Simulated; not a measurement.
## InSe (R3m): given cell or relaxed cell?

How far does the choice of cell move the gap? The case is InSe (R3m).

Main program and level: unnamed code; r2SCAN, HSE06 and G0W0, plane waves, PAW.

Most raw output is cut from this account.

**1. The starting structure**

It takes space group R3m (No. 160, trigonal). The conventional cell has a = 4.000 Å, b = 4.000 Å, c = 24.950 Å, α = 90.00°, β = 90.00°, γ = 120.00°. Nearest to In lie 3 Se at 2.64 Å and 1 In at 2.80 Å. In has 3 Se at 2.64 Å and 1 In at 2.80 Å nearest. Nearest to Se lie 3 In at 2.64 Å. Nearest to Se lie 3 In at 2.64 Å. Farther neighbours and most contacts between anions are not listed.

Structure file:

```cif
data_structure
_symmetry_space_group_name_H-M 'R3m:H'
_symmetry_Int_Tables_number 160
_cell_length_a 4.0000
_cell_length_b 4.0000
_cell_length_c 24.9500
_cell_angle_alpha 90.000
_cell_angle_beta 90.000
_cell_angle_gamma 120.000
_cell_volume 345.72
loop_
_atom_site_label
_atom_site_type_symbol
_atom_site_symmetry_multiplicity
_atom_site_Wyckoff_symbol
_atom_site_fract_x
_atom_site_fract_y
_atom_site_fract_z
_atom_site_occupancy
In1 In 3 a 0.00000 0.00000 0.00000 1
In2 In 3 a 0.66667 0.33333 0.22113 1
Se1 Se 3 a 0.33333 0.66667 0.05117 1
Se2 Se 3 a 0.00000 0.00000 0.17000 1
```

The cell and positions come from the Crystallography Open Database and are kept as given unless a step says otherwise. The default PAW set here is soft_2. Its files were made with PBE.

**2. r2SCAN bands at the given cell**

The cheap functional maps the bands first; the places of the edges decide which points the dearer methods must see.

This step: DFT, r2SCAN, plane waves, PAW.

input.yaml

```yaml
crystal:
  lattice:
    - [2.0, 1.1547005384, 8.3166666667]
    - [-2.0, 1.1547005384, 8.3166666667]
    - [0.0, -2.3094010768, 8.3166666667]
  atoms:
    - { symbol: In, position: [0.0, 0.0, 0.0] }
    - { symbol: In, position: [0.1122, 0.1122, 0.1122] }
    - { symbol: Se, position: [0.6155, 0.6155, 0.6155] }
    - { symbol: Se, position: [0.83, 0.83, 0.83] }
kpoints:
  mp_grid: { grid: [6, 6, 6] }
  band_path:
    path:
      - [[0.0, 0.0, 0.0], [-0.5, -0.5, -0.5], [-0.5, -0.17951802, -0.82048198]]
      - [[-0.17951802, 0.17951802, -0.5], [0.0, 0.0, -0.5], [0.0, 0.0, 0.0], [0.0, 0.33975901, -0.33975901]]
      - [[-0.33975901, 0.0, -0.66024099], [-0.5, 0.0, -0.5], [0.0, 0.0, 0.0]]
    npoints: 10
hamiltonian:
  xc: r2scan
scf:
  occupations: { method: fermi_dirac, width: 0.02 }
  n_extra_bands: 5
output:
  eigenvalues: true
  forces: true
  stress: true
  write_density: true
  write_potential: true
  elf: true
  volumetric_format: npy
```

On the command line:

```bash
$ dft run input.yaml --threads 3 --pin off --max-ram 92160MiB --backend cuda --events-out ev --progress --plain --runs-dir out --devices 1 --max-vram 13GiB
```

Wall time 12 s (1 × NVIDIA H100 80GB HBM3 (shared by 6 runs) with 3 threads of AMD EPYC 7R13 (Zen 3), shared host); peak memory 1.2 GiB; 6.1 s of CPU time.

Numbers from this step:

* pressure: 1.259 GPa
* filled bands: 29
* gap: 0.8167 eV
* valence top at: T
* conduction bottom at: T
* least direct gap: 0.8167 eV

The gap is direct, at (-0.500, -0.500, -0.500).

**3. Relaxing cell and ions**

Gaps follow bond lengths, so the structure is brought to rest first.

input.yaml, the sections that differ from step 2:

```yaml
kpoints:
  mp_grid: { grid: [6, 6, 6] }
scf:
  occupations: { method: fermi_dirac, width: 0.02 }
relax:
  f_tol: 0.01
  max_steps: 60
  cell: {}
output:
  write_density: true
  write_potential: true
  elf: true
  volumetric_format: npy
# crystal, hamiltonian: as in step 2
```

Wall time 18 s (1 × NVIDIA H100 80GB HBM3 (shared by 6 runs) with 3 threads); peak memory 1.2 GiB.

Step by step:

```csv
step,energy less that of the first step (eV),largest force component (eV/Å),pressure (GPa),volume (Å³)
1,0.0000,0.0879,1.26,115.24
2,0.0000,0.2420,0.34,124.96
3,-0.0327,0.0698,-0.13,122.49
4,-0.0342,0.0020,0.05,122.18
5,-0.0346,0.0028,0.02,122.65
6,-0.0346,0.0004,0.00,122.98
7*,-0.0353,0.0004,0.01,122.98
```

Relaxation steps marked * repeat the geometry before them on a plane-wave basis chosen anew for their cell, so energy and pressure can jump there.

Forces are held to the 6 operations that the run works with; a distortion that breaks them can't arise in this run.

```csv
"conventional cell, symmetrised",before,after,change
a (Å),4.000,4.045,+1.1 %
b (Å),4.000,4.045,+1.1 %
c (Å),24.950,26.037,+4.4 %
volume (Å³/atom),28.81,30.75,+6.7 %
```

The atoms that moved most (Å, as changes of fractional coordinates times the final cell):

```csv
atom,dx,dy,dz,length
Se3,0.000,0.000,0.136,0.136
Se4,0.000,0.000,-0.136,0.136
In2,0.000,0.000,-0.062,0.062
In1,0.000,0.000,0.061,0.061
```

**4. r2SCAN at the relaxed cell**

input.yaml

```yaml
crystal:
  lattice:
    - [2.0225402113, 1.1677141354, 8.6789002114]
    - [-2.0225402113, 1.1677141354, 8.6789002114]
    - [0.0, -2.3354282708, 8.6789002114]
  atoms:
    - { symbol: In, position: [0.0023583266, 0.0023583266, 0.0023583266] }
    - { symbol: In, position: [0.1098225416, 0.1098225416, 0.1098225416] }
    - { symbol: Se, position: [0.6207247466, 0.6207247466, 0.6207247466] }
    - { symbol: Se, position: [0.8247943852, 0.8247943852, 0.8247943852] }
kpoints:
  mp_grid: { grid: [6, 6, 6] }
  band_path:
    path:
      - [[0.0, 0.0, 0.0], [-0.5, -0.5, -0.5], [-0.5, -0.17951802, -0.82048198]]
      - [[-0.17951802, 0.17951802, -0.5], [0.0, 0.0, -0.5], [0.0, 0.0, 0.0], [0.0, 0.33975901, -0.33975901]]
      - [[-0.33975901, 0.0, -0.66024099], [-0.5, 0.0, -0.5], [0.0, 0.0, 0.0]]
    npoints: 10
hamiltonian:
  xc: r2scan
scf:
  occupations: { method: fermi_dirac, width: 0.02 }
  n_extra_bands: 5
output:
  eigenvalues: true
  forces: true
  stress: true
```

It took 8.1 s on 1 × NVIDIA H100 80GB HBM3 (shared by 6 runs) with 3 threads; peak memory 1.1 GiB.

Numbers from this step:

```yaml
pressure: 0.01228 GPa
gap: 0.9123 eV
valence_top_at: T
conduction_bottom_at: T
least_direct_gap: 0.9123 eV
```

The gap is direct, at (-0.500, -0.500, -0.500).

**5. HSE06 at the relaxed cell**

HSE06 mixes in a quarter of exact exchange at short range. Exchange couples all pairs of k points, which makes a full band path dear, so levels are read on the mesh and at chosen points.

This step: DFT, HSE06, plane waves, PAW.

input.yaml

```yaml
crystal:
  lattice:
    - [2.0225402113, 1.1677141354, 8.6789002114]
    - [-2.0225402113, 1.1677141354, 8.6789002114]
    - [0.0, -2.3354282708, 8.6789002114]
  atoms:
    - { symbol: In, position: [0.0023583266, 0.0023583266, 0.0023583266] }
    - { symbol: In, position: [0.1098225416, 0.1098225416, 0.1098225416] }
    - { symbol: Se, position: [0.6207247466, 0.6207247466, 0.6207247466] }
    - { symbol: Se, position: [0.8247943852, 0.8247943852, 0.8247943852] }
kpoints:
  mp_grid: { grid: [4, 4, 4] }
  band_path:
    path:
      - [0.0, 0.0, 0.0]
      - [-0.5, -0.5, -0.5]
      - [-0.5, -0.17951802, -0.82048198]
      - [-0.17951802, 0.17951802, -0.5]
      - [0.0, 0.0, -0.5]
      - [0.0, 0.33975901, -0.33975901]
      - [-0.33975901, 0.0, -0.66024099]
      - [-0.5, 0.0, -0.5]
    npoints: 1
hamiltonian:
  xc: hse06
scf:
  occupations: { method: fixed }
  n_extra_bands: 5
output:
  eigenvalues: true
```

Run time: 29 s. Hardware: 1 × NVIDIA H100 80GB HBM3 (shared by 6 runs) with 3 threads; peak memory 1.6 GiB; 46 s of CPU time.

This step gave:

```yaml
gap: 1.234 eV
valence_top_at: T
conduction_bottom_at: T
least_direct_gap: 1.234 eV
```

The gap stands +0.32 eV against r2SCAN.

**6. G0W0 at the relaxed cell**

Now the one-shot GW correction: screening in the RPA, then the self-energy of the levels asked for.

This step: G0W0 on r2SCAN, plane waves, PAW.

input.yaml

```yaml
crystal:
  lattice:
    - [2.0225402113, 1.1677141354, 8.6789002114]
    - [-2.0225402113, 1.1677141354, 8.6789002114]
    - [0.0, -2.3354282708, 8.6789002114]
  atoms:
    - { symbol: In, position: [0.0023583266, 0.0023583266, 0.0023583266] }
    - { symbol: In, position: [0.1098225416, 0.1098225416, 0.1098225416] }
    - { symbol: Se, position: [0.6207247466, 0.6207247466, 0.6207247466] }
    - { symbol: Se, position: [0.8247943852, 0.8247943852, 0.8247943852] }
kpoints:
  mp_grid: { grid: [4, 4, 4] }
hamiltonian:
  xc: r2scan
scf:
  occupations: { method: fixed }
gw:
  n_empty_bands: 367
  ecut_chi: 120
  qp_bands: [v2, c2]
  qp_kpoints: band_edges
  screening: { model: contour_deformation }
```

It took 35 s on 1 × NVIDIA H100 80GB HBM3 (shared by 6 runs) with 3 threads; peak memory 2.7 GiB.

Numbers from this step:

```yaml
bands_summed: 396
rpa_eps_infinity_on_this_mesh_eigenvalues: 7.696, 7.696, 7.930
plane_waves_in_the_screening_matrix: 381
g0w0_gap_on_the_mesh: 1.459 eV
k_of_the_valence_top: -0.5, -0.5, -0.5
k_of_the_conduction_bottom: -0.5, -0.5, -0.5
starting_gap_on_the_mesh: 0.9094 eV
least_direct_g0w0_gap_on_the_computed_points: 1.459 eV
```

The gap on the mesh goes from 0.91 eV to 1.46 eV, a correction of +0.55 eV. Between the two edge states, bare exchange in place of the xc potential would open the gap by 4.68 eV, and correlation takes back 4.13 eV.

**7. G0W0 at the given cell**

input.yaml

```yaml
crystal:
  lattice:
    - [2.0, 1.1547005384, 8.3166666667]
    - [-2.0, 1.1547005384, 8.3166666667]
    - [0.0, -2.3094010768, 8.3166666667]
  atoms:
    - { symbol: In, position: [0.0, 0.0, 0.0] }
    - { symbol: In, position: [0.1122, 0.1122, 0.1122] }
    - { symbol: Se, position: [0.6155, 0.6155, 0.6155] }
    - { symbol: Se, position: [0.83, 0.83, 0.83] }
kpoints:
  mp_grid: { grid: [4, 4, 4] }
hamiltonian:
  xc: r2scan
scf:
  occupations: { method: fixed }
gw:
  n_empty_bands: 343
  ecut_chi: 120
  qp_bands: [v2, c2]
  qp_kpoints: band_edges
  screening: { model: contour_deformation }
```

Run time: 56 s. Hardware: 1 × NVIDIA H100 80GB HBM3 (shared by 6 runs) with 3 threads; peak memory 2.3 GiB; 100 s of CPU time.

This step gave:

```
bands summed                                 : 372
RPA ε∞ on this mesh (eigenvalues)            : 8.106, 8.106, 12.29
plane waves in the screening matrix          : 363
G0W0 gap on the mesh                         : 1.305 eV
k of the valence top                         : -0.5, -0.5, -0.5
k of the conduction bottom                   : -0.5, -0.5, -0.5
starting gap on the mesh                     : 0.8137 eV
least direct G0W0 gap on the computed points : 1.305 eV
```

The gap on the mesh goes from 0.81 eV to 1.31 eV, a correction of +0.49 eV. Between the two edge states, bare exchange in place of the xc potential would open the gap by 4.65 eV, and correlation takes back 4.16 eV.

**8. Together**

G0W0 rows are gaps on the mesh, lowered by the amount that the mesh misses the start's edges, a rough step that assumes the same correction there.

```csv
level,given cell (eV),relaxed cell (eV),change (eV)
r2SCAN,0.82,0.91,+0.10
HSE06,-,1.23,-
G0W0@r2SCAN,1.31,1.46,+0.15
```

**9. Outcome**

```json
{"volume change": "+6.7 %", "r2SCAN, given cell": "0.82 eV", "r2SCAN, relaxed cell": "0.91 eV", "HSE06, relaxed cell": "1.23 eV", "G0W0@r2SCAN, relaxed cell": "1.46 eV", "G0W0@r2SCAN, given cell": "1.31 eV", "known limits": "not at the basis limit; no spin-orbit coupling"}
```

What this shows: Relaxation changes the volume by +6.7 % and the gap by +0.10 eV (r2SCAN) and +0.15 eV (G0W0@r2SCAN). Bands and cutoff are finite, so the gap is not at the basis limit. The miss can reach some tenths of an eV and take either sign; the mesh is an error of its own. The many-body steps are scalar-relativistic: spin-orbit coupling is not in them.

[Paths, hosts, dates, memory and timing lines, banners, echoed tables and standing remarks are left out of the program output.]

[Logs are printed without paths, hosts, clocks, repeated set-up lines and the standing remarks that a program may print on its own settings, such as how far it seeks lower states.]

[Runs of the session that timed out or met a known fault of the program may be left out.]

[Cells called generated may have been cut or substituted from an entry of the Crystallography Open Database or the Materials Project.]

[Hosts, paths, dates, database ids (printed as entryN), source tags and the programs' standing remarks are cut or masked in the printed files.]
